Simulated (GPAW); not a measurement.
Entries from a set of simulations; values are calculated unless marked as measured.

**Quasiparticle gap of SrGaSnH (P3m1) in GPAW**

Symmetry: P3m1, No. 156, trigonal system. Conventional cell: a = 4.483 Å, b = 4.483 Å, c = 5.191 Å, α = 90.00°, β = 90.00°, γ = 120.00°. Nearest to Sr lie 3 H at 2.61 Å. Ga has 1 H at 1.74 Å and 3 Sn at 2.70 Å nearest. Nearest to Sn lie 3 Ga at 2.70 Å. Nearest to H lie 1 Ga at 1.74 Å and 3 Sr at 2.61 Å. Farther neighbours are not listed.

```xyz
4
Lattice="4.4829 0.0000 0.0000 -2.2414 3.8823 0.0000 0.0000 0.0000 5.1912" Properties=species:S:1:pos:R:3 pbc="T T T"
Sr    0.0000    0.0000    0.0000
Ga    2.2414    1.2941    3.1178
Sn    0.0000    2.5882    2.3469
H     2.2414    1.2941    4.8621
```

* method: DFT, LDA, plane waves, PAW (and 1 further level or step)
* program: GPAW 26.7.0
* settings of one run: cutoff 600 eV, GPAW PAW setups 1.2.1 data release, 3×3×2 k-mesh, nbands 117
* cost: 4 runs, 80 s in all on 4 MPI ranks of AMD EPYC 7R43, shared host (the runs of this entry)
* notes: The cell and positions come from the Crystallography Open Database and are kept as given unless a step says otherwise. Limits: no spin-orbit coupling. Bands and cutoff are finite, so the gap is not at the basis limit. The miss can reach some tenths of an eV and take either sign; the mesh is an error of its own. The 3×3×2 mesh is coarse for this cell, which bears on the long-range parts of exchange and screening.
* LDA gap: 0.29 eV, direct
* G0W0 gap on the mesh: 1.18 eV
* GW settings: 3×3×2 mesh, 107 bands, screening to 65 eV, Godby-Needs plasmon pole
* known limits: not at the basis limit; no spin-orbit coupling; coarse k mesh

G0W0 moves the gap on the mesh from 0.29 eV to 1.18 eV (+0.89 eV), with Z of 0.79 and 0.79 at the edges. Only 2 of the mesh's irreducible points were corrected, so a valley elsewhere could overtake.

## TlBiS2 (R-3m): G0W0 with GPAW, start to end

Symmetry: R-3m, No. 166, trigonal system. The conventional cell has a = 4.104 Å, b = 4.104 Å, c = 21.872 Å, α = 90.00°, β = 90.00°, γ = 120.00°. Nearest to Tl lie 6 S at 3.16 Å. Nearest to Bi lie 6 S at 2.83 Å. Nearest to S lie 3 Bi at 2.83 Å and 3 Tl at 3.16 Å. Farther neighbours and most contacts between anions are not listed.

```xyz
4
Lattice="2.0521 1.1848 7.2907 -2.0521 1.1848 7.2907 0.0000 -2.3695 7.2907" Properties=species:S:1:pos:R:3 pbc="T T T"
Tl    0.0000    0.0000   10.9360
Bi    0.0000    0.0000    0.0000
S     0.0000    0.0000    5.7392
S     0.0000    0.0000   16.1328
```

- method: DFT, LDA, plane waves, PAW (and 1 further level or step)
- program: GPAW 26.7.0
- settings of one run: cutoff 450 eV, GPAW PAW setups 1.2.1 data release, 4×4×4 k-mesh, nbands 182
- cost: 4 runs, 4.7 min in all on 4 MPI ranks of AMD EPYC 7R43, shared host (the runs of this entry)
- notes: The cell and positions come from the Crystallography Open Database and are kept as given unless a step says otherwise. Limits: no spin-orbit coupling. Bands and cutoff are finite, so the gap is not at the basis limit. The miss can reach some tenths of an eV and take either sign; the mesh is an error of its own. With atoms this heavy and so narrow a gap, spin-orbit coupling can invert the bands. These scalar-relativistic gaps are then model values, not to be set against experiment, and a spin-orbit change taken from DFT can’t simply be added.
- LDA gap: 0.19 eV, direct
- G0W0 gap on the mesh: 0.25 eV
- GW settings: 4×4×4 mesh, 80 bands, screening to 48 eV, Godby-Needs plasmon pole
- known limits: not at the basis limit; model gap, bands may invert with spin-orbit coupling; no spin-orbit coupling

G0W0 moves the gap on the mesh from 0.19 eV to 0.25 eV (+0.06 eV), with Z of 0.78 and 0.80 at the edges. Only 1 of the mesh's irreducible points was corrected, so a valley elsewhere could overtake.

[Paths, hosts, dates, memory and timing lines, banners, echoed tables and standing remarks are left out of the program output.]

[Logs are printed without paths, hosts, clocks, repeated set-up lines and the standing remarks that a program may print on its own settings, such as how far it seeks lower states.]

[Runs of the session that timed out or met a known fault of the program may be left out.]

[Hosts, paths, dates, database ids (printed as entryN), source tags and the programs' standing remarks are cut or masked in the printed files.]
